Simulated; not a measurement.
# SiC (Moissanite 3C): band edges against volume, part 2 of 3

How do the gap and the masses of SiC (Moissanite 3C) follow its volume? The cell was relaxed beforehand at this level; its volume lies 0.1 % under that of the starting entry.

DFT r2SCAN, scalar-relativistic, plane waves, PAW; PAW set soft_1.

So far, gap on the ground-state mesh (eV): step 2 (tighter thresholds) 1.71; step 4 (band edges, V/V0 = 1) 1.71; step 6 (band edges, V/V0 = 0.98) 1.70; step 10 (band edges, V/V0 = 0.96) 1.68.

## Step 11: Cell, V/V0 = 1.04

The cell differs from the one that the last finished run ended in (a 3.039 → 3.121 Å, b 3.039 → 3.121 Å, c 3.039 → 3.121 Å).

Contents of input.yaml:

```yaml
crystal:
  lattice:
    - [0.0, 2.2069968626, 2.2069968626]
    - [2.2069968626, 0.0, 2.2069968626]
    - [2.2069968626, 2.2069968626, 0.0]
  atoms:
    - { symbol: Si, position: [0.0, 0.0, 0.0] }
    - { symbol: C, position: [0.75, 0.75, 0.75] }
kpoints:
  mp_grid: { grid: [8, 8, 8] }
hamiltonian:
  xc: r2scan
  pseudopotentials: { kind: paw, paw: { folder: soft_1 } }
scf:
  occupations: { method: gaussian, width: 0.02 }
output:
  forces: true
  stress: true
  eigenvalues: true
```

The run is started by

```console
$ dft run input.yaml --threads 4 --pin off --max-ram 9216MiB --backend cpu --events-out ev --progress --plain --runs-dir out
```

Numbers of over 12 decimals in the logs are rounded to 6 here.

What it wrote:

```text
[...]
Crystal: 2 atoms, lattice volume = 21.500 Å³
Basis set: ecut = 500 eV, 537 PW (Γ), exchange–correlation on 96×96×96 points (64 copies of the dense FFT grid, shifted against one another)
Bands: 8, of which v1, the nominal top of the filled ones, is band 4 counted from 1 (3 counted from 0)
Symmetry: 24 space group operations
[...]
k-points: 29 of 512 (time reversal used)
[...]
Free energy (F): -891.307312 eV
[...]
Internal energy: -891.307312 eV  (E = F + TS)
E sigma→0 (E₀):  -891.307312 eV
Fermi energy:    9.759257 eV
[...]
--- Stress (GPa, compression-positive) ---
       -8.268527       0.000000      -0.000000
        0.000000      -8.268527       0.000000
       -0.000000       0.000000      -8.268527
  P = ⅓ Tr σ = -8.2685 GPa (-82.685 kbar)
--- Band table (eV; the first three rows and the last of 29) ---
[...]
[key lines of the parts left out:]
SCF converged after 7 iterations
```

Wall time 0.62 s (4 threads of Intel Xeon Platinum 8375C at 2.90GHz (Ice Lake), shared host); peak memory 0.39 GiB.

The pressure is -8.27 GPa.

The run ends at a pressure of -8.27 GPa.

## Step 12: Band edges, V/V0 = 1.04

input.yaml, the sections that differ from step 11:

```yaml
scf:
  occupations: { method: gaussian, width: 0.01 }
  n_extra_bands: 8
output:
  eigenvalues: true
  eigenstates:
    kpoints:
      - [0.0, 0.5, 0.5]
      - [0.0, 0.502810036, 0.502810036]
      - [0.002810036, 0.5, 0.502810036]
      - [0.002810036, 0.502810036, 0.5]
      - [0.001986995, 0.501986995, 0.503973991]
      - [-0.001986995, 0.501986995, 0.5]
      - [0.001986995, 0.503973991, 0.501986995]
      - [-0.001986995, 0.5, 0.501986995]
      [... 98 more points cut here ...]
checkpoint:
  read: start.run
  write: ck
  compress: false
  write_wavefunctions: false
  write_every: 100000
# crystal, kpoints, hamiltonian: as in step 11
```

What it wrote:

```text
[...]
Crystal: 2 atoms, lattice volume = 21.500 Å³
Basis set: ecut = 500 eV, 537 PW (Γ), exchange–correlation on 96×96×96 points (64 copies of the dense FFT grid, shifted against one another)
Bands: 12, of which v1, the nominal top of the filled ones, is band 4 counted from 1 (3 counted from 0)
Symmetry: 24 space group operations
[...]
k-points: 29 of 512 (time reversal used)
[...]
Fermi energy:    9.759261 eV
[...]
--- Band table (eV; the first three rows and the last of 29) ---
  k-point 0: bands = [-6.9919, 8.8915, 8.8915, 8.8915, 15.2016, 16.4555, 16.4555, 16.4555, ... 4 higher]
  k-point 1: bands = [-6.6861, 7.3543, 8.6824, 8.6824, 15.5224, 16.8205, 16.8205, 16.9993, ... 4 higher]
  k-point 2: bands = [-5.7954, 4.4831, 8.2599, 8.2599, 15.0673, 17.1096, 17.1096, 18.6728, ... 4 higher]
  k-point 28: bands = [-1.8848, 1.6997, 3.8845, 4.2174, 14.5439, 18.6610, 18.6724, 19.1568, ... 4 higher]
[key lines of the parts left out:]
SCF converged after 2 iterations
Free energy (F): -891.307312 eV
```

Wall time 1.1 s (4 threads); peak memory 0.36 GiB.

Principal masses from central differences at 0.008 and 0.03 1/Å; none where several bands meet, where no mass tensor could be fitted or where the gap at the point is too small for a parabola. Band extrema:

| band | point | k1 | k2 | k3 | valleys in the zone | degeneracy | E - E_VBM (eV) | direct gap there (eV) | m1 (m_e) | m2 (m_e) | m3 (m_e) | DOS mass of one valley (m_e) | conductivity mass (m_e) | non-parabolicity (1/eV) |
| --- | --- | --- | --- | --- | --- | --- | --- | --- | --- | --- | --- | --- | --- | --- |
| conduction | X | 0 | 0.5 | 0.5 | 3 | 1 | 1.736 | 5 | 0.228 | 0.228 | 0.655 | 0.324 | 0.292 | - |
| valence | Γ | 0 | 0 | 0 | 1 | 3 | 0 | 6.31 | - | - | - | - | - | - |

The gap is 1.736 eV, +25 meV against the first member of the series.

## Step 13: Cell, V/V0 = 0.94

The cell differs from the one that the last finished run ended in (a 3.121 → 3.018 Å, b 3.121 → 3.018 Å, c 3.121 → 3.018 Å).

input.yaml, the sections that differ from step 12:

```yaml
crystal:
  lattice:
    - [0.0, 2.1338631023, 2.1338631023]
    - [2.1338631023, 0.0, 2.1338631023]
    - [2.1338631023, 2.1338631023, 0.0]
  atoms:
    - { symbol: Si, position: [0.0, 0.0, 0.0] }
    - { symbol: C, position: [0.75, 0.75, 0.75] }
scf:
  occupations: { method: gaussian, width: 0.02 }
output:
  forces: true
  stress: true
  eigenvalues: true
# kpoints, hamiltonian: as in step 12
# checkpoint: removed
```

What it wrote:

```text
[...]
Crystal: 2 atoms, lattice volume = 19.433 Å³
Basis set: ecut = 500 eV, 531 PW (Γ), exchange–correlation on 96×96×96 points (64 copies of the dense FFT grid, shifted against one another)
Bands: 8, of which v1, the nominal top of the filled ones, is band 4 counted from 1 (3 counted from 0)
Symmetry: 24 space group operations
[...]
k-points: 29 of 512 (time reversal used)
[...]
Free energy (F): -891.270949 eV
[...]
Internal energy: -891.270949 eV  (E = F + TS)
E sigma→0 (E₀):  -891.270949 eV
Fermi energy:    11.004164 eV
[...]
--- Stress (GPa, compression-positive) ---
       15.858832       0.000000      -0.000000
        0.000000      15.858832       0.000000
       -0.000000       0.000000      15.858832
  P = ⅓ Tr σ = 15.8588 GPa (158.588 kbar)
--- Band table (eV; the first three rows and the last of 29) ---
[...]
[key lines of the parts left out:]
SCF converged after 8 iterations
```

Run time: 0.68 s. Hardware: 4 threads; peak memory 0.38 GiB.

The pressure is 15.86 GPa.

The run ends at a pressure of 15.86 GPa.

## Step 14: Band edges, V/V0 = 0.94

input.yaml, the sections that differ from step 13:

```yaml
scf:
  occupations: { method: gaussian, width: 0.01 }
  n_extra_bands: 8
output:
  eigenvalues: true
  eigenstates:
    kpoints:
      - [0.0, 0.5, 0.5]
      - [0.0, 0.502716919, 0.502716919]
      - [0.002716919, 0.5, 0.502716919]
      - [0.002716919, 0.502716919, 0.5]
      - [0.001921152, 0.501921152, 0.503842304]
      - [-0.001921152, 0.501921152, 0.5]
      - [0.001921152, 0.503842304, 0.501921152]
      - [-0.001921152, 0.5, 0.501921152]
      [... 98 more points cut here ...]
checkpoint:
  read: start.run
  write: ck
  compress: false
  write_wavefunctions: false
  write_every: 100000
# crystal, kpoints, hamiltonian: as in step 13
```

What it wrote:

```text
[...]
Crystal: 2 atoms, lattice volume = 19.433 Å³
Basis set: ecut = 500 eV, 531 PW (Γ), exchange–correlation on 96×96×96 points (64 copies of the dense FFT grid, shifted against one another)
Bands: 12, of which v1, the nominal top of the filled ones, is band 4 counted from 1 (3 counted from 0)
Symmetry: 24 space group operations
[...]
k-points: 29 of 512 (time reversal used)
[...]
Fermi energy:    11.004170 eV
[...]
--- Band table (eV; the first three rows and the last of 29) ---
  k-point 0: bands = [-6.5245, 10.1710, 10.1710, 10.1710, 17.7450, 18.4965, 18.4965, 18.4965, ... 4 higher]
  k-point 1: bands = [-6.1932, 8.6053, 9.9588, 9.9588, 17.8317, 18.8798, 18.8798, 19.2596, ... 4 higher]
  k-point 2: bands = [-5.2249, 5.5822, 9.5284, 9.5284, 17.3080, 19.0702, 19.0702, 20.9202, ... 4 higher]
  k-point 28: bands = [-0.8821, 2.8408, 4.6967, 5.1113, 15.9884, 20.8168, 20.9436, 21.1190, ... 4 higher]
[key lines of the parts left out:]
SCF converged after 2 iterations
Free energy (F): -891.270949 eV
```

It took 1 s on 4 threads; peak memory 0.36 GiB; 3.3 s of CPU time.

Principal masses from central differences at 0.008 and 0.03 1/Å; none where several bands meet, where no mass tensor could be fitted or where the gap at the point is too small for a parabola. Band extrema:

| band | point | k1 | k2 | k3 | valleys in the zone | degeneracy | E - E_VBM (eV) | direct gap there (eV) | m1 (m_e) | m2 (m_e) | m3 (m_e) | DOS mass of one valley (m_e) | conductivity mass (m_e) | non-parabolicity (1/eV) |
| --- | --- | --- | --- | --- | --- | --- | --- | --- | --- | --- | --- | --- | --- | --- |
| conduction | X | 0 | 0.5 | 0.5 | 3 | 1 | 1.666 | 5.128 | 0.222 | 0.222 | 0.624 | 0.313 | 0.282 | - |
| valence | Γ | 0 | 0 | 0 | 1 | 3 | 0 | 7.574 | - | - | - | - | - | - |

The gap is 1.666 eV, -44 meV against the first member of the series.

## Step 15: Cell, V/V0 = 1.06

The cell differs from the one that the last finished run ended in (a 3.018 → 3.141 Å, b 3.018 → 3.141 Å, c 3.018 → 3.141 Å).

input.yaml, the sections that differ from step 14:

```yaml
crystal:
  lattice:
    - [0.0, 2.2210545465, 2.2210545465]
    - [2.2210545465, 0.0, 2.2210545465]
    - [2.2210545465, 2.2210545465, 0.0]
  atoms:
    - { symbol: Si, position: [0.0, 0.0, 0.0] }
    - { symbol: C, position: [0.75, 0.75, 0.75] }
scf:
  occupations: { method: gaussian, width: 0.02 }
output:
  forces: true
  stress: true
  eigenvalues: true
# kpoints, hamiltonian: as in step 14
# checkpoint: removed
```

What it wrote:

```text
[...]
Crystal: 2 atoms, lattice volume = 21.913 Å³
Basis set: ecut = 500 eV, 537 PW (Γ), exchange–correlation on 96×96×96 points (64 copies of the dense FFT grid, shifted against one another)
Bands: 8, of which v1, the nominal top of the filled ones, is band 4 counted from 1 (3 counted from 0)
Symmetry: 24 space group operations
[...]
k-points: 29 of 512 (time reversal used)
[...]
Free energy (F): -891.281298 eV
[...]
Internal energy: -891.281298 eV  (E = F + TS)
E sigma→0 (E₀):  -891.281298 eV
Fermi energy:    9.534118 eV
[...]
--- Stress (GPa, compression-positive) ---
      -11.830055      -0.000000      -0.000000
       -0.000000     -11.830055       0.000000
       -0.000000       0.000000     -11.830055
  P = ⅓ Tr σ = -11.8301 GPa (-118.301 kbar)
--- Band table (eV; the first three rows and the last of 29) ---
[...]
[key lines of the parts left out:]
SCF converged after 7 iterations
```

Run time: 0.68 s. Hardware: 4 threads; peak memory 0.38 GiB.

The pressure is -11.83 GPa.

The run ends at a pressure of -11.83 GPa.

## Step 16: Band edges, V/V0 = 1.06

input.yaml, the sections that differ from step 15:

```yaml
scf:
  occupations: { method: gaussian, width: 0.01 }
  n_extra_bands: 8
output:
  eigenvalues: true
  eigenstates:
    kpoints:
      - [0.0, 0.5, 0.5]
      - [0.0, 0.502827934, 0.502827934]
      - [0.002827934, 0.5, 0.502827934]
      - [0.002827934, 0.502827934, 0.5]
      - [0.001999652, 0.501999652, 0.503999303]
      - [-0.001999652, 0.501999652, 0.5]
      - [0.001999652, 0.503999303, 0.501999652]
      - [-0.001999652, 0.5, 0.501999652]
      [... 98 more points cut here ...]
checkpoint:
  read: start.run
  write: ck
  compress: false
  write_wavefunctions: false
  write_every: 100000
# crystal, kpoints, hamiltonian: as in step 15
```

What it wrote:

```text
[...]
Crystal: 2 atoms, lattice volume = 21.913 Å³
Basis set: ecut = 500 eV, 537 PW (Γ), exchange–correlation on 96×96×96 points (64 copies of the dense FFT grid, shifted against one another)
Bands: 12, of which v1, the nominal top of the filled ones, is band 4 counted from 1 (3 counted from 0)
Symmetry: 24 space group operations
[...]
k-points: 29 of 512 (time reversal used)
[...]
Fermi energy:    9.534120 eV
[...]
--- Band table (eV; the first three rows and the last of 29) ---
  k-point 0: bands = [-7.0748, 8.6607, 8.6607, 8.6607, 14.7354, 16.0895, 16.0895, 16.0895, ... 4 higher]
  k-point 1: bands = [-6.7736, 7.1276, 8.4525, 8.4525, 15.0931, 16.4511, 16.4511, 16.6003, ... 4 higher]
  k-point 2: bands = [-5.8971, 4.2843, 8.0318, 8.0318, 14.6583, 16.7553, 16.7553, 18.2654, ... 4 higher]
  k-point 28: bands = [-2.0639, 1.4947, 3.7383, 4.0574, 14.2826, 18.2300, 18.2677, 18.8352, ... 4 higher]
[key lines of the parts left out:]
SCF converged after 2 iterations
Free energy (F): -891.281298 eV
```

Elapsed: 1 s, on 4 threads; peak memory 0.34 GiB; 3.4 s of CPU time.

Principal masses from central differences at 0.008 and 0.03 1/Å; none where several bands meet, where no mass tensor could be fitted or where the gap at the point is too small for a parabola. Band extrema:

| band | point | k1 | k2 | k3 | valleys in the zone | degeneracy | E - E_VBM (eV) | direct gap there (eV) | m1 (m_e) | m2 (m_e) | m3 (m_e) | DOS mass of one valley (m_e) | conductivity mass (m_e) | non-parabolicity (1/eV) |
| --- | --- | --- | --- | --- | --- | --- | --- | --- | --- | --- | --- | --- | --- | --- |
| conduction | X | 0 | 0.5 | 0.5 | 3 | 1 | 1.747 | 4.973 | 0.23 | 0.23 | 0.662 | 0.327 | 0.294 | - |
| valence | Γ | 0 | 0 | 0 | 1 | 3 | 0 | 6.075 | - | - | - | - | - | - |

The gap is 1.747 eV, +36 meV against the first member of the series.

## Step 17: Cell, V/V0 = 0.91

The cell differs from the one that the last finished run ended in (a 3.141 → 2.985 Å, b 3.141 → 2.985 Å, c 3.141 → 2.985 Å).

input.yaml, the sections that differ from step 16:

```yaml
crystal:
  lattice:
    - [0.0, 2.1109165594, 2.1109165594]
    - [2.1109165594, 0.0, 2.1109165594]
    - [2.1109165594, 2.1109165594, 0.0]
  atoms:
    - { symbol: Si, position: [0.0, 0.0, 0.0] }
    - { symbol: C, position: [0.75, 0.75, 0.75] }
scf:
  occupations: { method: gaussian, width: 0.02 }
output:
  forces: true
  stress: true
  eigenvalues: true
# kpoints, hamiltonian: as in step 16
# checkpoint: removed
```

What it wrote:

```text
[...]
Crystal: 2 atoms, lattice volume = 18.812 Å³
Basis set: ecut = 500 eV, 531 PW (Γ), exchange–correlation on 96×96×96 points (64 copies of the dense FFT grid, shifted against one another)
Bands: 8, of which v1, the nominal top of the filled ones, is band 4 counted from 1 (3 counted from 0)
Symmetry: 24 space group operations
[...]
k-points: 29 of 512 (time reversal used)
[...]
Free energy (F): -891.190975 eV
[...]
Internal energy: -891.190975 eV  (E = F + TS)
E sigma→0 (E₀):  -891.190975 eV
Fermi energy:    11.422134 eV
[...]
--- Stress (GPa, compression-positive) ---
       25.715690      -0.000000      -0.000000
       -0.000000      25.715690       0.000000
       -0.000000       0.000000      25.715690
  P = ⅓ Tr σ = 25.7157 GPa (257.157 kbar)
--- Band table (eV; the first three rows and the last of 29) ---
[...]
[key lines of the parts left out:]
SCF converged after 8 iterations
```

Elapsed: 0.71 s, on 4 threads; peak memory 0.38 GiB.

The pressure is 25.72 GPa.

The run ends at a pressure of 25.72 GPa.

## Step 18: Band edges, V/V0 = 0.91

input.yaml, the sections that differ from step 17:

```yaml
scf:
  occupations: { method: gaussian, width: 0.01 }
  n_extra_bands: 8
output:
  eigenvalues: true
  eigenstates:
    kpoints:
      - [0.0, 0.5, 0.5]
      - [0.0, 0.502687702, 0.502687702]
      - [0.002687702, 0.5, 0.502687702]
      - [0.002687702, 0.502687702, 0.5]
      - [0.001900493, 0.501900493, 0.503800985]
      - [-0.001900493, 0.501900493, 0.5]
      - [0.001900493, 0.503800985, 0.501900493]
      - [-0.001900493, 0.5, 0.501900493]
      [... 98 more points cut here ...]
checkpoint:
  read: start.run
  write: ck
  compress: false
  write_wavefunctions: false
  write_every: 100000
# crystal, kpoints, hamiltonian: as in step 17
```

What it wrote:

```text
[...]
Crystal: 2 atoms, lattice volume = 18.812 Å³
Basis set: ecut = 500 eV, 531 PW (Γ), exchange–correlation on 96×96×96 points (64 copies of the dense FFT grid, shifted against one another)
Bands: 12, of which v1, the nominal top of the filled ones, is band 4 counted from 1 (3 counted from 0)
Symmetry: 24 space group operations
[...]
k-points: 29 of 512 (time reversal used)
[...]
Fermi energy:    11.422141 eV
[...]
--- Band table (eV; the first three rows and the last of 29) ---
  k-point 0: bands = [-6.3641, 10.6017, 10.6017, 10.6017, 18.5865, 19.1878, 19.1878, 19.1878, ... 4 higher]
  k-point 1: bands = [-6.0243, 9.0246, 10.3889, 10.3889, 18.5852, 19.5769, 19.5769, 20.0352, ... 4 higher]
  k-point 2: bands = [-5.0302, 5.9517, 9.9566, 9.9566, 18.0528, 19.7284, 19.7284, 21.6703, ... 4 higher]
  k-point 28: bands = [-0.5404, 3.2267, 4.9707, 5.4147, 16.4735, 21.5336, 21.5470, 21.9396, ... 4 higher]
[key lines of the parts left out:]
SCF converged after 2 iterations
Free energy (F): -891.190975 eV
```

Run time: 1.1 s. Hardware: 4 threads; peak memory 0.36 GiB; 3.5 s of CPU time.

Principal masses from central differences at 0.008 and 0.03 1/Å; none where several bands meet, where no mass tensor could be fitted or where the gap at the point is too small for a parabola. Band extrema:

| band | point | k1 | k2 | k3 | valleys in the zone | degeneracy | E - E_VBM (eV) | direct gap there (eV) | m1 (m_e) | m2 (m_e) | m3 (m_e) | DOS mass of one valley (m_e) | conductivity mass (m_e) | non-parabolicity (1/eV) |
| --- | --- | --- | --- | --- | --- | --- | --- | --- | --- | --- | --- | --- | --- | --- |
| conduction | X | 0 | 0.5 | 0.5 | 3 | 1 | 1.641 | 5.165 | 0.22 | 0.22 | 0.617 | 0.31 | 0.28 | - |
| valence | Γ | 0 | 0 | 0 | 1 | 3 | 0 | 7.985 | - | - | - | - | - | - |

The gap is 1.641 eV, -70 meV against the first member of the series.

(Continued in part 3 of 3.)

[Launcher and loader lines and one remark on files are left out of these logs.]

[Logs are printed without paths, hosts, clocks, repeated set-up lines and the standing remarks that a program may print on its own settings, such as how far it seeks lower states.]

[Hosts, paths, dates, database ids (printed as entryN), source tags and the programs' standing remarks are cut or masked in the printed files.]
